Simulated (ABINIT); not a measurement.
## GeS (Pnma): G0W0 with ABINIT, start to end

How does a plane-wave GW calculation on GeS (Pnma) run from the first input to the gap?

Program: ABINIT 10.8.3. Level of theory: PBE and many-body steps on it, plane waves. Results are calculated unless marked as measured.

**What was measured.**

- Gap 1.78 eV: optical gap: neutral exciton X, direct transition at Gamma, polarized along armchair; exciton binding not added; photoluminescence and reflectance contrast; 5 K; bulk crystal (“Anisotropic Optical and Vibrational Properties of GeS”, 2021, pmc:8624986).

- Gap 1.778 eV: optical gap: free neutral exciton (X) energy extrapolated to 0 K, armchair polarized, from PL; temperature-dependent photoluminescence, O'Donnell fit; 0 K; bulk crystal (about 50 nm thick flake encapsulated in h-BN) (“Optical properties of orthorhombic germanium sulfide: Unveiling the Anisotropic Nature of Wannier Exciton”, 2023, arxiv:2305.00174).

## 1. Starting point

It takes space group Pnma (No. 62, orthorhombic). Conventional cell: a = 10.481 Å, b = 3.646 Å, c = 4.299 Å, α = 90.00°, β = 90.00°, γ = 90.00°. Ge has 3 S at 2.44 to 2.45 Å nearest. Nearest to S lie 3 Ge at 2.44 to 2.45 Å. Farther neighbours and most contacts between anions are not listed.

The cell and positions come from the Crystallography Open Database and are kept as given unless a step says otherwise.

## 2. Ground state

This step: ABINIT 10.8.3; DFT, PBE, plane waves, norm-conserving pseudopotentials.

The ground-state density comes first.

Contents of run.abi:

```
acell 3*1.0 Angstrom
rprim 
  10.481000000000 0.000000000000 0.000000000000
  0.000000000000 3.646000000000 0.000000000000
  0.000000000000 0.000000000000 4.299000000000
ntypat 2
znucl 32 16
natom 8
typat 1 1 1 1 2 2 2 2
xred 
  0.122100000000 0.250000000000 0.127700000000
  0.377900000000 0.750000000000 0.627700000000
  0.622100000000 0.250000000000 0.372300000000
  0.877900000000 0.750000000000 0.872300000000
  0.849500000000 0.250000000000 0.502300000000
  0.650500000000 0.750000000000 0.002300000000
  0.349500000000 0.250000000000 0.997700000000
  0.150500000000 0.750000000000 0.497700000000
pp_dirpath "pseudos"
pseudos "Ge.upf, S.upf"
ecut 56
ngkpt 2 4 4
nshiftk 1
shiftk 0 0 0
kptopt 1
chksymbreak 0
nband 64
occopt 1
tolvrs 1e-08
nstep 60
prtwf 0
optforces 0
optstress 0
indata_prefix "in"
outdata_prefix "out"
tmpdata_prefix "tmp"
```

The run is started by

```bash
OMP_NUM_THREADS=1 mpirun -n 8 abinit run.abi > log
```

Numbers of over 12 decimals in the logs are rounded to 6 here.

The program printed:

```text
.Version 10.8.3 of ABINIT. v10.8.2 released Aug 2026.

 Symmetries : space group Pn m a (# 62); Bravais oP (primitive ortho.)
================================================================================
 Values of the parameters that define the memory need of the present run
     intxc =       0    ionmov =       0      iscf =       7    lmnmax =       6
     lnmax =       6     mgfft =     135  mpssoang =       3    mqgrid =    6673
     natom =       8  nloc_mem =       1    nspden =       1   nspinor =       1
    nsppol =       1      nsym =       8    n1xccc =    2501    ntypat =       2
    occopt =       1   xclevel =       2
-    mband =          64        mffmem =           1         mkmem =           3
       mpw =       22222          nfft =      388800          nkpt =          18
================================================================================
  Rough estimation (10% accuracy) of disk space for files :
================================================================================

--------------------------------------------------------------------------------
------------- Echo of variables that govern the present computation ------------
--------------------------------------------------------------------------------
 -outvars: echo values of preprocessed input variables --------
            acell      1.8897261259E+00  1.8897261259E+00  1.8897261259E+00 Bohr

      chksymbreak           0
             ecut      5.60000000E+01 Hartree
-          fftalg         312

              ixc     -101130
              kpt      0.00000000E+00  0.00000000E+00  0.00000000E+00
                       5.00000000E-01  0.00000000E+00  0.00000000E+00
                       0.00000000E+00  2.50000000E-01  0.00000000E+00
                       5.00000000E-01  2.50000000E-01  0.00000000E+00
                       0.00000000E+00  5.00000000E-01  0.00000000E+00
                       5.00000000E-01  5.00000000E-01  0.00000000E+00
                       0.00000000E+00  0.00000000E+00  2.50000000E-01
                       5.00000000E-01  0.00000000E+00  2.50000000E-01
                       0.00000000E+00  2.50000000E-01  2.50000000E-01
   [... 7 further rows ...]
                       0.00000000E+00  5.00000000E-01  5.00000000E-01
                       5.00000000E-01  5.00000000E-01  5.00000000E-01
         kptrlatt        2    0    0      0    4    0      0    0    4
          kptrlen      2.75597658E+01
P           mkmem           3
            natom           8
            nband          64
            ngfft         135      48      60
             nkpt          18
            nstep          60
             nsym           8
           ntypat           2
              occ      2.000000  2.000000  2.000000  2.000000  2.000000  2.000000
                       2.000000  2.000000  2.000000  2.000000  2.000000  2.000000
                       2.000000  2.000000  2.000000  2.000000  2.000000  2.000000
                       2.000000  2.000000  2.000000  2.000000  2.000000  2.000000
                       2.000000  2.000000  2.000000  2.000000  2.000000  2.000000
                       2.000000  2.000000  2.000000  2.000000  2.000000  2.000000
                       2.000000  2.000000  2.000000  2.000000  2.000000  2.000000
                       2.000000  2.000000  2.000000  2.000000  2.000000  2.000000
                       2.000000  2.000000  2.000000  2.000000  2.000000  2.000000
                       2.000000  2.000000  0.000000  0.000000  0.000000  0.000000
                       0.000000  0.000000  0.000000  0.000000
        optforces           0
        optstress           0
            prtwf           0
            rprim      1.0481000000E+01  0.0000000000E+00  0.0000000000E+00
[...]
spgroup          62

           tolvrs      1.00000000E-08

             xred      1.2210000000E-01  2.5000000000E-01  1.2770000000E-01
[...]
znucl       32.00000   16.00000

================================================================================

 chkinp: Checking input parameters for consistency.

================================================================================
== DATASET  1 ==================================================================
-   mpi_nproc: 8, omp_nthreads: 1 (-1 if OMP is not activated)

--- !DatasetInfo
iteration_state: {dtset: 1, }
dimensions: {natom: 8, nkpt: 18, mband: 64, nsppol: 1, nspinor: 1, nspden: 1, mpw: 22222, }
cutoff_energies: {ecut:  56.0, pawecutdg:  -1.0, }
electrons: {nelect:   1.12000000E+02, charge:   0.00000000E+00, occopt:   1.00000000E+00, tsmear:   1.00000000E-02, }

 Real(R)+Recip(G) space primitive vectors, cartesian coordinates (Bohr,Bohr^-1):
 R(1)= 19.8062195  0.0000000  0.0000000  G(1)=  0.0504892  0.0000000  0.0000000
 R(2)=  0.0000000  6.8899415  0.0000000  G(2)=  0.0000000  0.1451391  0.0000000
 R(3)=  0.0000000  0.0000000  8.1239326  G(3)=  0.0000000  0.0000000  0.1230931
 Unit cell volume ucvol=  1.1086218E+03 bohr^3
 Angles (23,13,12)=  9.00000000E+01  9.00000000E+01  9.00000000E+01 degrees

 getcut: wavevector=  0.0000  0.0000  0.0000  ngfft= 135  48  60
         ecut(hartree)=     56.000   => boxcut(ratio)=   2.00837

--- Pseudopotential description ------------------------------------------------
- Ge Generated using ONCVPSP code by D. R. Hamann
[...]
--- l  ekb(1:nproj) -->
[...]
pspatm: atomic psp has been read  and splines computed

   1.42068506E+04                                ecore*ucvol(ha*bohr**3)
--------------------------------------------------------------------------------

_setup2: Arith. and geom. avg. npw (full set) are   22195.031   22195.023

================================================================================

--- !BeginCycle
iteration_state: {dtset: 1, }
solver: {iscf: 7, nstep: 60, nline: 4, wfoptalg: 0, }
tolerances: {tolvrs: 1.00E-08, }

     iter   Etot(hartree)      deltaE(h)  residm     vres2
 ETOT  1  -1144.0342265840    -1.144E+03 8.444E-01 2.518E+04
 ETOT  2  -1155.1243783946    -1.109E+01 1.450E-01 6.438E+04
 ETOT  3  -1161.9178496071    -6.793E+00 5.001E-02 5.405E+03
 ETOT  4  -1162.2594765393    -3.416E-01 9.704E-02 3.434E+03
 ETOT  5  -1162.4986926286    -2.392E-01 3.167E-02 1.456E+03
 ETOT  6  -1162.5861049689    -8.741E-02 5.712E-03 7.331E+02
 ETOT  7  -1162.6584362534    -7.233E-02 3.011E-03 1.148E+02
 ETOT  8  -1162.6716211127    -1.318E-02 7.674E-03 1.986E+00
 ETOT  9  -1162.6718380079    -2.169E-04 3.713E-03 2.912E-02
 ETOT 10  -1162.6718422682    -4.260E-06 2.746E-03 1.131E-04
 ETOT 11  -1162.6718422783    -1.003E-08 4.841E-04 1.033E-05
 ETOT 12  -1162.6718422791    -8.533E-10 2.759E-04 9.886E-07
 ETOT 13  -1162.6718422793    -1.498E-10 1.038E-04 1.656E-08
 ETOT 14  -1162.6718422792     9.095E-12 7.609E-05 5.315E-10

 At SCF step   14       vres2   =  5.31E-10 < tolvrs=  1.00E-08 =>converged.

--- !ResultsGS
iteration_state: {dtset: 1, }
comment   : Summary of ground state results
lattice_vectors:
- [ 19.8062195,   0.0000000,   0.0000000, ]
- [  0.0000000,   6.8899415,   0.0000000, ]
- [  0.0000000,   0.0000000,   8.1239326, ]
lattice_lengths: [  19.80622,    6.88994,    8.12393, ]
lattice_angles: [ 90.000,  90.000,  90.000, ] # degrees, (23, 13, 12)
lattice_volume:   1.1086218E+03
convergence: {deltae:  9.095E-12, res2:  5.315E-10, residm:  7.609E-05, diffor:  0.000E+00, }
etotal    :  -1.16267184E+03
entropy   :   0.00000000E+00
fermie    :   1.99302832E-01
cartesian_stress_tensor: null
pressure_GPa: null
xred      :
- [  1.2210E-01,   2.5000E-01,   1.2770E-01, Ge]
- [  3.7790E-01,   7.5000E-01,   6.2770E-01, Ge]
- [  6.2210E-01,   2.5000E-01,   3.7230E-01, Ge]
- [  8.7790E-01,   7.5000E-01,   8.7230E-01, Ge]
- [  8.4950E-01,   2.5000E-01,   5.0230E-01,  S]
- [  6.5050E-01,   7.5000E-01,   2.3000E-03,  S]
- [  3.4950E-01,   2.5000E-01,   9.9770E-01,  S]
- [  1.5050E-01,   7.5000E-01,   4.9770E-01,  S]
cartesian_forces: null
force_length_stats: {min: null, max: null, mean: null, }

 Integrated electronic density in atomic spheres:
 ------------------------------------------------
 Atom  Sphere_radius  Integrated_density
[...]
================================================================================

 ----iterations are completed or convergence reached----

 Mean square residual over all n,k,spin=   25.033E-08; max=  76.088E-06
 reduced coordinates (array xred) for    8 atoms
[...]
0.877900000000      0.750000000000      0.872300000000
       0.849500000000      0.250000000000      0.502300000000
       0.650500000000      0.750000000000      0.002300000000
       0.349500000000      0.250000000000      0.997700000000
       0.150500000000      0.750000000000      0.497700000000
 rms dE/dt=  0.0000E+00; max dE/dt=  0.0000E+00; dE/dt below (all hartree)
    1       0.000000000000      0.000000000000      0.000000000000
    2       0.000000000000      0.000000000000      0.000000000000
    3       0.000000000000      0.000000000000      0.000000000000
    4       0.000000000000      0.000000000000      0.000000000000
    5       0.000000000000      0.000000000000      0.000000000000
    6       0.000000000000      0.000000000000      0.000000000000
    7       0.000000000000      0.000000000000      0.000000000000
    8       0.000000000000      0.000000000000      0.000000000000

 cartesian coordinates (angstrom) at end:
    1      1.279730     0.911500     0.548982
    2      3.960770     2.734500     2.698482
    3      6.520230     0.911500     1.600518
    4      9.201270     2.734500     3.750018
    5      8.903609     0.911500     2.159388
    6      6.817890     2.734500     0.0098877
    7      3.663110     0.911500     4.289112
    8      1.577390     2.734500     2.139612
 length scales=  1.889726125908  1.889726125908  1.889726125908 bohr
              =  1.000000000000  1.000000000000  1.000000000000 angstroms
 prteigrs : about to open file out_EIG
 Fermi (or HOMO) energy (hartree) =   0.19930   Average Vxc (hartree)=  -0.37526
 Eigenvalues (hartree) for nkpt=  18  k points:
 kpt#   1, nband= 64, wtk=  0.03125, kpt=  0.0000  0.0000  0.0000 (reduced coord)
  -5.81063   -5.81063   -5.81063   -5.81063   -3.86853   -3.86853   -3.86853   -3.86853
  -3.86820   -3.86820   -3.86820   -3.86820   -3.86655   -3.86655   -3.86655   -3.86655
  -0.69847   -0.69836   -0.69819   -0.69812   -0.69804   -0.69798   -0.69797   -0.69792
  -0.69686   -0.69684   -0.69661   -0.69659   -0.69656   -0.69648   -0.69597   -0.69584
  -0.69584   -0.69583   -0.69566   -0.69565   -0.33785   -0.32372   -0.27878   -0.25494
  -0.09595   -0.07289   -0.01356    0.01101    0.02009    0.04973    0.05947    0.06802
   0.07115    0.08517    0.11823    0.12356    0.13827    0.16813    0.16843    0.19930
   0.24085    0.29428    0.30193    0.31183    0.31564    0.32459    0.34494    0.37290
 prteigrs : prtvol=0 or 1, do not print more k-points.

--- !EnergyTerms
iteration_state     : {dtset: 1, }
comment             : Components of total free energy in Hartree
kinetic             :  5.50654190764265E+02
hartree             :  5.12948092819397E+02
xc                  : -1.22624842739592E+02
Ewald energy        : -5.08470823781439E+02
psp_core            :  1.28148752367402E+01
local_psp           : -1.32589613312560E+03
non_local_psp       : -2.82097201453015E+02
total_energy        : -1.16267184227924E+03
total_energy_eV     : -3.16379125775868E+04
band_energy         : -1.67674787928608E+02

== END DATASET(S) ==============================================================
================================================================================

 -outvars: echo values of variables after computation  --------
           etotal     -1.1626718423E+03
            nband          64
             nkpt          18
          spgroup          62
 [... the other variables as echoed above ...]

 Calculation completed.
```

Wall time 4.7 min (8 MPI ranks of Arm Neoverse V2, shared host); peak memory 1.8 GiB.

Numbers from this step:

| Property | Result |
| --- | --- |
| total energy | -31637.9126 eV |
| gap | 1.131 eV |
| k of the valence top | 0, 0, 0 |
| k of the conduction bottom | 0, 0, 0 |
| least direct gap | 1.131 eV |

The gap is direct, at Γ.

(Continued in part 2 of 3.)

[Paths, hosts, dates, memory and timing lines, banners, echoed tables and standing remarks are left out of the program output.]

[Logs are printed without paths, hosts, clocks, repeated set-up lines and the standing remarks that a program may print on its own settings, such as how far it seeks lower states.]

[Runs of the session that timed out or met a known fault of the program may be left out.]

[Hosts, paths, dates, database ids (printed as entryN), source tags and the programs' standing remarks are cut or masked in the printed files.]

[G0W0 gaps are taken among the corrected bands and points alone; a level outside them can change the order at an edge.]

[Where the unnamed code stands beside ABINIT at settings called matched, ABINIT's density can come from a denser mesh and the files from another edition; pairs whose starting gaps differed by over 0.03 eV were left out, so agreement reads better than it is.]
